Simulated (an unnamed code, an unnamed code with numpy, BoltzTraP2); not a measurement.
# Band extrema and thermoelectric coefficients of BaO2, part 3 of 4

Aim: where do the bands of BaO2 have their extrema, how heavy are electrons and holes, and what Seebeck coefficient follows?

unnamed code; DFT LDA, scalar-relativistic, plane waves, PAW.

So far, gap on the ground-state mesh (eV): step 2 (a first look on a coarse mesh) 2.30; step 3 (rough relaxation) 1.66; step 4 (relaxation) 1.69; step 5 (tighter thresholds) 1.68. The relaxed cell has a, b, c = 3.883, 6.809, 3.441 Å (conventional setting).

**7. Curvature at the band edges**

The curvature is taken from levels at small steps around each extremum, in 13 directions and at two step lengths.

The input, input.yaml:

```yaml
crystal:
  lattice:
    - [1.9413969823, -3.4047285825, 0.0]
    - [1.9413969823, 3.4047285825, 0.0]
    - [0.0, 0.0, 3.4413777361]
  atoms:
    - { symbol: Ba, position: [0.0, 0.0, 0.0] }
    - { symbol: O, position: [0.3922613319, 0.6077386681, 0.5] }
    - { symbol: O, position: [0.6077386681, 0.3922613319, 0.5] }
kpoints:
  mp_grid: { grid: [8, 8, 8] }
hamiltonian:
  xc: lda
scf:
  occupations: { method: gaussian, width: 0.01 }
  n_extra_bands: 9
output:
  eigenvalues: true
  eigenstates:
    kpoints:
      - [0.0, 0.0, 0.0]
      - [0.002471863, 0.002471863, 0.0]
      - [-0.004335035, 0.004335035, 0.0]
      - [0.0, 0.0, 0.004381698]
      - [-0.001317461, 0.004813204, 0.0]
      - [0.004813204, -0.001317461, 0.0]
      - [0.001747871, 0.001747871, 0.003098329]
      - [0.001747871, 0.001747871, -0.003098329]
      [... 204 more points cut here ...]
checkpoint:
  read: start.run
  write: ck
  compress: false
  write_wavefunctions: false
  write_every: 100000
```

Started as:

```bash
$ dft run input.yaml --threads 2 --pin off --max-ram 5120MiB --backend cpu --events-out ev --progress --plain --runs-dir out
```

Numbers of over 12 decimals in the logs are rounded to 6 here.

The program printed:

```text
[...]
Crystal: 3 atoms, lattice volume = 45.495 Å³
Basis set: ecut = 420 eV, 911 PW (Γ)
Bands: 20, of which v1, the nominal top of the filled ones, is band 11 counted from 1 (10 counted from 0)
Symmetry: 8 space group operations
[...]
k-points: 105 of 512
[...]
SCF iter   7: F=-6890.623019 eV  HF=-6890.623019 eV  |F-HF|=9.09e-13  |Δ(HF+E_count)|=  9.09e-13  Δρ=3.47e-8  dr2=4.15e-13  ethr=1.00e-12  ⟨swp⟩=1.1  Hψ=4698  notcnv=0
SCF 1 converged in 7 iterations: F = -6890.623019 eV  dr2 = 4.15e-13
[...]
SCF converged after 7 iterations
Free energy (F): -6890.623019 eV
[...]
Internal energy: -6890.623019 eV  (E = F + TS)
E sigma→0 (E₀):  -6890.623019 eV
Fermi energy:    10.581552 eV
[...]
--- Band table (eV; the first three rows and the last of 105) ---
  k-point 0: bands = [... 7 lower, 6.0104, 6.5109, 7.8247, 9.6047, 11.4222, 14.6163, 14.6355, 15.9250, ... 5 higher]
  k-point 1: bands = [... 7 lower, 5.7154, 6.2501, 7.8885, 9.4877, 11.9399, 14.4351, 14.6427, 16.1369, ... 5 higher]
  k-point 2: bands = [... 7 lower, 5.0696, 5.6349, 8.0535, 9.2274, 13.0312, 13.9359, 14.7799, 15.5320, ... 5 higher]
  k-point 104: bands = [... 7 lower, 4.3653, 4.8792, 8.9814, 9.7409, 12.3299, 16.2719, 16.3669, 18.4074, ... 5 higher]
```

It took 6.5 s on 2 threads of Arm Neoverse V1, shared host; peak memory 0.35 GiB.

Numbers from this step:

```yaml
gap: 1.681 eV
least_direct_gap_at_the_extrema: 1.817 eV
```

Principal masses from central differences at 0.008 and 0.03 1/Å; none where several bands meet, where no mass tensor could be fitted or where the gap at the point is too small for a parabola. Band extrema:

| band | point | k1 | k2 | k3 | valleys in the zone | degeneracy | E - E_VBM (eV) | direct gap there (eV) | m1 (m_e) | m2 (m_e) | m3 (m_e) | DOS mass of one valley (m_e) | conductivity mass (m_e) | non-parabolicity (1/eV) |
| --- | --- | --- | --- | --- | --- | --- | --- | --- | --- | --- | --- | --- | --- | --- |
| conduction | Γ | 0 | 0 | 0 | 1 | 1 | 1.681 | 1.817 | 0.36 | 0.588 | 1.03 | 0.602 | 0.55 | - |
| conduction | T | -0.5 | -0.5 | -0.5 | 1 | 1 | 2.589 | 2.589 | 0.327 | 0.464 | 0.81 | 0.497 | 0.465 | - |
| valence | T | -0.5 | -0.5 | -0.5 | 1 | 1 | 0 | 2.589 | - | - | - | - | - | - |
| valence | Γ | 0 | 0 | 0 | 1 | 1 | -0.1362 | 1.817 | 1.56 | 1.56 | 6.57 | 2.52 | 2.1 | - |

Cartesian directions of the cell. Directional masses, by row:

| band | point | branch from the edge | offset from the edge (eV) | m along 100 (m_e) | m along 010 (m_e) | m along 001 (m_e) | m along 110 (m_e) | m along 101 (m_e) | m along 011 (m_e) | m along 111 (m_e) |
| --- | --- | --- | --- | --- | --- | --- | --- | --- | --- | --- |
| conduction | Γ | 1 | 0 | 0.588 | 1.03 | 0.36 | 0.749 | 0.446 | 0.533 | 0.55 |
| conduction | T | 1 | 0 | 0.464 | 0.327 | 0.811 | 0.384 | 0.59 | 0.466 | 0.465 |
| valence | T | 1 | 0 | 0.4 | 0.976 | 6.01 | 0.513 | 0.922 | 1.68 | 0.932 |
| valence | Γ | 1 | 0 | 6.32 | 1.55 | 1.57 | 2.57 | 2.51 | 1.56 | 2.1 |

Band alignment, in eV, zero at the valence-band maximum:

|  | energy (eV) |
| --- | --- |
| conduction Γ | 1.68 |
| conduction T | 2.59 |
| valence T | 0.00 |
| valence Γ | -0.14 |

The refined gap is 1.681 eV, within a few meV of the value on the ground-state mesh. Spin–orbit coupling is left out, and with these heavy atoms it can move the edges and change the masses.

**8. Boltzmann transport at constant relaxation time**

The bands are interpolated by star functions and summed on a fine mesh. With rigid bands and one relaxation time τ, the Seebeck coefficient is free of τ and the conductivities scale with it.

This step: DFT LDA, scalar-relativistic, plane waves, PAW (unnamed code with numpy post-processing).

Numbers from this step:

```yaml
hole_density_of_states_mass_at_300_k: 1.86 m_e, all valleys
electron_density_of_states_mass_at_300_k: 0.611 m_e, all valleys; rough where light
gap_used: 1.681 eV
```

Rigid bands, constant relaxation time; rows that the mesh does not resolve are left out. Transport, by row, the first 40 of 48 rows:

| T (K) | doping (cm^-3, + holes) | mu - E_VBM (eV) | S x (uV/K) | S y (uV/K) | S z (uV/K) | sigma/tau x (1/(Ω m s)) | sigma/tau y (1/(Ω m s)) | sigma/tau z (1/(Ω m s)) | kappa_e/tau x (W/(m K s)) | kappa_e/tau y (W/(m K s)) | kappa_e/tau z (W/(m K s)) | S² sigma/tau x (W/(m K² s)) | S² sigma/tau y (W/(m K² s)) | S² sigma/tau z (W/(m K² s)) | R_H, B along z (cm³/C) | Lorenz number (1e-8 V²/K²) | conductivity mass (m_e) | minority/majority carriers | mean S with tau ~ 1/DOS (uV/K) |
| --- | --- | --- | --- | --- | --- | --- | --- | --- | --- | --- | --- | --- | --- | --- | --- | --- | --- | --- | --- |
| 300 | -1.00e21 | 2.11 | -32.9 | -23.7 | -34.7 | 4.39e19 | 9.28e18 | 7.58e19 | 3.15e14 | 6.71e13 | 5.44e14 | 4.75e10 | 5.20e9 | 9.14e10 | -0.00624 | 2.39 | 0.656 | 2.30e-37 | -22.9 |
| 300 | -3.00e20 | 1.925 | -56 | -27.8 | -58.2 | 1.39e19 | 5.01e18 | 2.31e19 | 1.06e14 | 3.47e13 | 1.77e14 | 4.35e10 | 3.88e9 | 7.82e10 | -0.0207 | 2.52 | 0.603 | 9.60e-34 | -3.9 |
| 300 | -1.00e20 | 1.803 | -84.8 | -72.2 | -85 | 4.72e18 | 2.30e18 | 7.80e18 | 3.25e13 | 1.43e13 | 5.37e13 | 3.40e10 | 1.20e10 | 5.63e10 | -0.0624 | 2.26 | 0.57 | 3.30e-31 | -51.9 |
| 300 | -3.00e19 | 1.727 | -155.6 | -147.7 | -155.7 | 1.43e18 | 7.49e17 | 2.36e18 | 8.79e12 | 4.24e12 | 1.45e13 | 3.46e10 | 1.63e10 | 5.71e10 | -0.208 | 2.02 | 0.559 | 2.10e-29 | -117.2 |
| 300 | -1.00e19 | 1.684 | -238.7 | -231.9 | -238.9 | 4.76e17 | 2.54e17 | 7.85e17 | 2.78e12 | 1.37e12 | 4.58e12 | 2.71e10 | 1.37e10 | 4.48e10 | -0.623 | 1.92 | 0.558 | 3.30e-28 | -196.1 |
| 300 | -3.00e18 | 1.648 | -338.2 | -331.6 | -338.3 | 1.43e17 | 7.68e16 | 2.35e17 | 8.14e11 | 4.05e11 | 1.34e12 | 1.63e10 | 8.45e9 | 2.69e10 | -2.08 | 1.88 | 0.558 | 4.40e-27 | -293.4 |
| 300 | -1.00e18 | 1.618 | -431.6 | -425.1 | -431.8 | 4.76e16 | 2.57e16 | 7.84e16 | 2.69e11 | 1.34e11 | 4.44e11 | 8.86e9 | 4.64e9 | 1.46e10 | -6.23 | 1.86 | 0.558 | 4.20e-26 | -386.1 |
| 300 | -1.00e17 | 1.558 | -629.5 | -623 | -629.6 | 4.76e15 | 2.57e15 | 7.84e15 | 2.68e10 | 1.34e10 | 4.43e10 | 1.88e9 | 9.97e8 | 3.11e9 | -62.3 | 1.86 | 0.558 | 4.30e-24 | -583.6 |
| 300 | 1.00e17 | 0.167 | 762.8 | 802.2 | 815.5 | 3.76e15 | 2.76e15 | 2.89e14 | 1.99e10 | 2.04e10 | 2.98e9 | 2.19e9 | 1.78e9 | 1.92e8 | 61.8 | 2.12 | 1.24 | 4.40e-24 | 700.5 |
| 300 | 1.00e18 | 0.1073 | 564.5 | 604 | 617.4 | 3.76e16 | 2.76e16 | 2.89e15 | 1.99e11 | 2.04e11 | 2.98e10 | 1.20e10 | 1.01e10 | 1.10e9 | 6.18 | 2.12 | 1.24 | 4.30e-26 | 502.3 |
| 300 | 3.00e18 | 0.0787 | 470.2 | 509.8 | 523.4 | 1.12e17 | 8.28e16 | 8.67e15 | 5.97e11 | 6.12e11 | 8.95e10 | 2.49e10 | 2.15e10 | 2.38e9 | 2.06 | 2.12 | 1.24 | 4.80e-27 | 408 |
| 300 | 1.00e19 | 0.0467 | 367.9 | 407.6 | 422.1 | 3.72e17 | 2.76e17 | 2.88e16 | 1.99e12 | 2.04e12 | 3.00e11 | 5.03e10 | 4.58e10 | 5.14e9 | 0.618 | 2.13 | 1.25 | 4.20e-28 | 305.7 |
| 300 | 3.00e19 | 0.016 | 277 | 317.3 | 334.1 | 1.09e18 | 8.25e17 | 8.61e16 | 5.92e12 | 6.16e12 | 9.09e11 | 8.35e10 | 8.31e10 | 9.62e9 | 0.206 | 2.16 | 1.27 | 4.20e-29 | 214.9 |
| 300 | 1.00e20 | -0.0224 | 185.6 | 227.4 | 252.1 | 3.36e18 | 2.73e18 | 2.85e17 | 1.92e13 | 2.06e13 | 3.11e12 | 1.16e11 | 1.41e11 | 1.81e10 | 0.0614 | 2.25 | 1.33 | 2.90e-30 | 123.3 |
| 300 | 3.00e20 | -0.067 | 119.4 | 162.5 | 204.6 | 8.40e18 | 8.05e18 | 8.78e17 | 5.26e13 | 6.09e13 | 9.50e12 | 1.20e11 | 2.13e11 | 3.67e10 | 0.0203 | 2.37 | 1.46 | 1.70e-31 | 55.7 |
| 300 | 1.00e21 | -0.1313 | 75.5 | 112 | 165.4 | 1.93e19 | 2.54e19 | 3.65e18 | 1.33e14 | 1.78e14 | 3.03e13 | 1.10e11 | 3.19e11 | 9.98e10 | 0.006 | 2.35 | 1.75 | 4.20e-33 | 18.1 |
| 600 | -1.00e21 | 2.105 | -64.2 | -41.5 | -65 | 4.39e19 | 9.18e18 | 7.57e19 | 6.05e14 | 1.26e14 | 1.04e15 | 1.81e11 | 1.58e10 | 3.20e11 | -0.00619 | 2.29 | 0.657 | 5.80e-19 | -39.4 |
| 600 | -3.00e20 | 1.906 | -108.7 | -66.6 | -111.1 | 1.38e19 | 4.58e18 | 2.31e19 | 2.01e14 | 5.82e13 | 3.40e14 | 1.62e11 | 2.03e10 | 2.85e11 | -0.0208 | 2.41 | 0.612 | 9.10e-17 | -37.9 |
| 600 | -1.00e20 | 1.781 | -160.5 | -128 | -162.1 | 4.68e18 | 2.02e18 | 7.76e18 | 6.58e13 | 2.15e13 | 1.11e14 | 1.20e11 | 3.31e10 | 2.04e11 | -0.0625 | 2.29 | 0.585 | 3.00e-15 | -96.9 |
| 600 | -3.00e19 | 1.688 | -245.4 | -219.3 | -246.5 | 1.41e18 | 6.65e17 | 2.34e18 | 1.86e13 | 6.49e12 | 3.13e13 | 8.51e10 | 3.20e10 | 1.42e11 | -0.208 | 2.13 | 0.574 | 6.10e-14 | -184.9 |
| 600 | -1.00e19 | 1.621 | -334.4 | -310.3 | -335.5 | 4.72e17 | 2.27e17 | 7.81e17 | 6.06e12 | 2.15e12 | 1.02e13 | 5.28e10 | 2.19e10 | 8.78e10 | -0.624 | 2.07 | 0.571 | 6.70e-13 | -274.1 |
| 600 | -3.00e18 | 1.556 | -436.1 | -412.7 | -437.2 | 1.42e17 | 6.87e16 | 2.34e17 | 1.80e12 | 6.44e11 | 3.03e12 | 2.70e10 | 1.17e10 | 4.48e10 | -2.08 | 2.05 | 0.57 | 7.90e-12 | -375.8 |
| 600 | -1.00e18 | 1.498 | -530.2 | -507 | -531.3 | 4.72e16 | 2.30e16 | 7.81e16 | 5.99e11 | 2.15e11 | 1.01e12 | 1.33e10 | 5.90e9 | 2.20e10 | -6.24 | 2.04 | 0.57 | 7.30e-11 | -469.9 |
| 600 | -1.00e17 | 1.378 | -728.4 | -705.2 | -729.4 | 4.72e15 | 2.30e15 | 7.81e15 | 5.98e10 | 2.15e10 | 1.00e11 | 2.51e9 | 1.14e9 | 4.15e9 | -62.4 | 2.04 | 0.57 | 7.30e-9 | -668 |
| 600 | 1.00e17 | 0.41 | 892.8 | 944.5 | 1026 | 2.29e15 | 2.50e15 | 3.94e14 | 2.60e10 | 3.22e10 | 7.72e9 | 1.82e9 | 2.23e9 | 4.15e8 | 62.4 | 2.12 | 1.63 | 7.40e-9 | 814.6 |
| 600 | 1.00e18 | 0.2909 | 694.4 | 746.1 | 827.2 | 2.29e16 | 2.50e16 | 3.94e15 | 2.60e11 | 3.22e11 | 7.72e10 | 1.10e10 | 1.39e10 | 2.70e9 | 6.24 | 2.12 | 1.63 | 7.30e-11 | 616.3 |
| 600 | 3.00e18 | 0.234 | 599.9 | 651.5 | 732.6 | 6.85e16 | 7.49e16 | 1.18e16 | 7.80e11 | 9.66e11 | 2.32e11 | 2.47e10 | 3.18e10 | 6.36e9 | 2.08 | 2.12 | 1.63 | 8.20e-12 | 521.8 |
| 600 | 1.00e19 | 0.1714 | 496.7 | 548.2 | 629.2 | 2.28e17 | 2.50e17 | 3.95e16 | 2.60e12 | 3.21e12 | 7.71e11 | 5.61e10 | 7.50e10 | 1.57e10 | 0.624 | 2.12 | 1.64 | 7.30e-13 | 418.5 |
| 600 | 3.00e19 | 0.1138 | 403.4 | 454.6 | 535.7 | 6.76e17 | 7.48e17 | 1.19e17 | 7.74e12 | 9.59e12 | 2.30e12 | 1.10e11 | 1.54e11 | 3.42e10 | 0.208 | 2.12 | 1.64 | 8.00e-14 | 325.2 |
| 600 | 1.00e20 | 0.0487 | 304.5 | 354.4 | 435.4 | 2.18e18 | 2.48e18 | 4.03e17 | 2.53e13 | 3.15e13 | 7.60e12 | 2.02e11 | 3.11e11 | 7.64e10 | 0.0621 | 2.12 | 1.67 | 6.80e-15 | 226.3 |
| 600 | 3.00e20 | -0.0153 | 222 | 268.2 | 348.3 | 5.99e18 | 7.32e18 | 1.26e18 | 7.18e13 | 9.04e13 | 2.23e13 | 2.95e11 | 5.26e11 | 1.53e11 | 0.0205 | 2.11 | 1.74 | 6.60e-16 | 144.4 |
| 600 | 1.00e21 | -0.0975 | 149.2 | 183.3 | 257.4 | 1.63e19 | 2.33e19 | 4.74e18 | 2.07e14 | 2.71e14 | 7.36e13 | 3.62e11 | 7.84e11 | 3.14e11 | 0.00599 | 2.07 | 1.91 | 4.00e-17 | 78.9 |
| 900 | -1.00e21 | 2.094 | -91.1 | -58.5 | -92.1 | 4.38e19 | 8.94e18 | 7.54e19 | 8.62e14 | 1.76e14 | 1.48e15 | 3.63e11 | 3.06e10 | 6.39e11 | -0.00612 | 2.18 | 0.66 | 1.30e-12 | -55.2 |
| 900 | -3.00e20 | 1.879 | -152.4 | -103.7 | -155 | 1.36e19 | 4.13e18 | 2.30e19 | 2.80e14 | 7.23e13 | 4.77e14 | 3.16e11 | 4.44e10 | 5.53e11 | -0.0209 | 2.26 | 0.623 | 7.00e-11 | -74.9 |
| 900 | -1.00e20 | 1.742 | -220.5 | -173.8 | -223 | 4.61e18 | 1.72e18 | 7.72e18 | 9.60e13 | 2.61e13 | 1.63e14 | 2.24e11 | 5.20e10 | 3.84e11 | -0.0628 | 2.25 | 0.602 | 1.20e-9 | -139.9 |
| 900 | -3.00e19 | 1.627 | -312.2 | -268.8 | -314.6 | 1.39e18 | 5.63e17 | 2.32e18 | 2.86e13 | 7.95e12 | 4.85e13 | 1.36e11 | 4.07e10 | 2.30e11 | -0.209 | 2.21 | 0.593 | 1.80e-8 | -233 |
| 900 | -1.00e19 | 1.534 | -403.2 | -361 | -405.5 | 4.65e17 | 1.92e17 | 7.75e17 | 9.48e12 | 2.66e12 | 1.61e13 | 7.56e10 | 2.50e10 | 1.27e11 | -0.627 | 2.19 | 0.59 | 1.80e-7 | -324.5 |
| 900 | -3.00e18 | 1.438 | -505.6 | -463.9 | -507.9 | 1.40e17 | 5.82e16 | 2.33e17 | 2.84e12 | 7.97e11 | 4.82e12 | 3.57e10 | 1.25e10 | 6.00e10 | -2.09 | 2.18 | 0.589 | 2.00e-6 | -427.1 |
| 900 | -1.00e18 | 1.353 | -599.9 | -558.2 | -602.2 | 4.65e16 | 1.94e16 | 7.75e16 | 9.46e11 | 2.68e11 | 1.60e12 | 1.67e10 | 6.06e9 | 2.81e10 | -6.27 | 2.18 | 0.589 | 1.90e-5 | -521.4 |
| 900 | -1.00e17 | 1.174 | -796.5 | -751.6 | -800 | 4.67e15 | 1.95e15 | 7.77e15 | 1.09e11 | 4.63e10 | 1.66e11 | 2.96e9 | 1.10e9 | 4.97e9 | -62.4 | 2.48 | 0.589 | 0.0019 | -719.4 |

Mean of the diagonal. The Seebeck coefficient by p-type doping:

| p-type doping (cm^-3) | 300 K (μV/K) | 600 K (μV/K) | 900 K (μV/K) |
| --- | --- | --- | --- |
| 1.0e17 | 794 | 954 | 1001 |
| 1.0e18 | 595 | 756 | 829 |
| 3.0e18 | 501 | 661 | 735 |
| 1.0e19 | 399 | 558 | 631 |
| 3.0e19 | 310 | 465 | 537 |
| 1.0e20 | 222 | 365 | 434 |
| 3.0e20 | 162 | 280 | 343 |
| 1.0e21 | 118 | 197 | 248 |

Table of density of states by energy, zero at the valence-band maximum; read off at these points:

| energy (eV) | density of states (states/eV/cell) |
| --- | --- |
| -1.50 | 2.29 |
| -1.40 | 2.15 |
| -1.30 | 2.34 |
| -1.20 | 2.60 |
| -1.10 | 3.62 |
| -1.00 | 3.46 |
| -0.90 | 2.94 |
| -0.80 | 2.49 |
| -0.70 | 2.21 |
| -0.60 | 2.49 |
| -0.50 | 2.86 |
| -0.48 | 2.89 |
| -0.40 | 2.47 |
| -0.30 | 1.90 |
| -0.20 | 1.42 |
| -0.10 | 0.384 |
| 0.00 | 0.019 |
| 0.10 | 0 |
| 0.20 | 0 |
| 0.30 | 0 |
| 0.40 | 0 |
| 0.50 | 0 |
| 0.60 | 0 |
| 0.70 | 0 |
| 0.80 | 0 |
| 0.90 | 0 |
| 1.00 | 0 |
| 1.10 | 0 |
| 1.20 | 0 |
| 1.30 | 0 |
| 1.40 | 0 |
| 1.50 | 0 |
| 1.60 | 0 |
| 1.70 | 0.0190 |
| 1.80 | 0.05 |
| 1.90 | 0.0850 |
| 2.00 | 0.159 |
| 2.10 | 0.215 |
| 2.20 | 0.203 |
| 2.30 | 0.250 |
| 2.40 | 0.254 |
| 2.50 | 0.277 |
| 2.60 | 0.322 |
| 2.70 | 0.335 |
| 2.80 | 0.475 |
| 2.90 | 0.489 |
| 3.00 | 0.701 |
| 3.10 | 0.763 |

Settings: bands on 12×12×12 points, 1817 star functions (5 a point), sums on 70×70×70; no shift of the gap.

The thermal density-of-states mass of electrons, 0.61 mₑ, agrees with 0.60 mₑ from the curvature and the valley count.

(Continued in part 4 of 4.)

[Launcher and loader lines and one remark on files are left out of these logs.]

[Logs are printed without paths, hosts, clocks, repeated set-up lines and the standing remarks that a program may print on its own settings, such as how far it seeks lower states.]

[Hosts, paths, dates, database ids (printed as entryN), source tags and the programs' standing remarks are cut or masked in the printed files.]
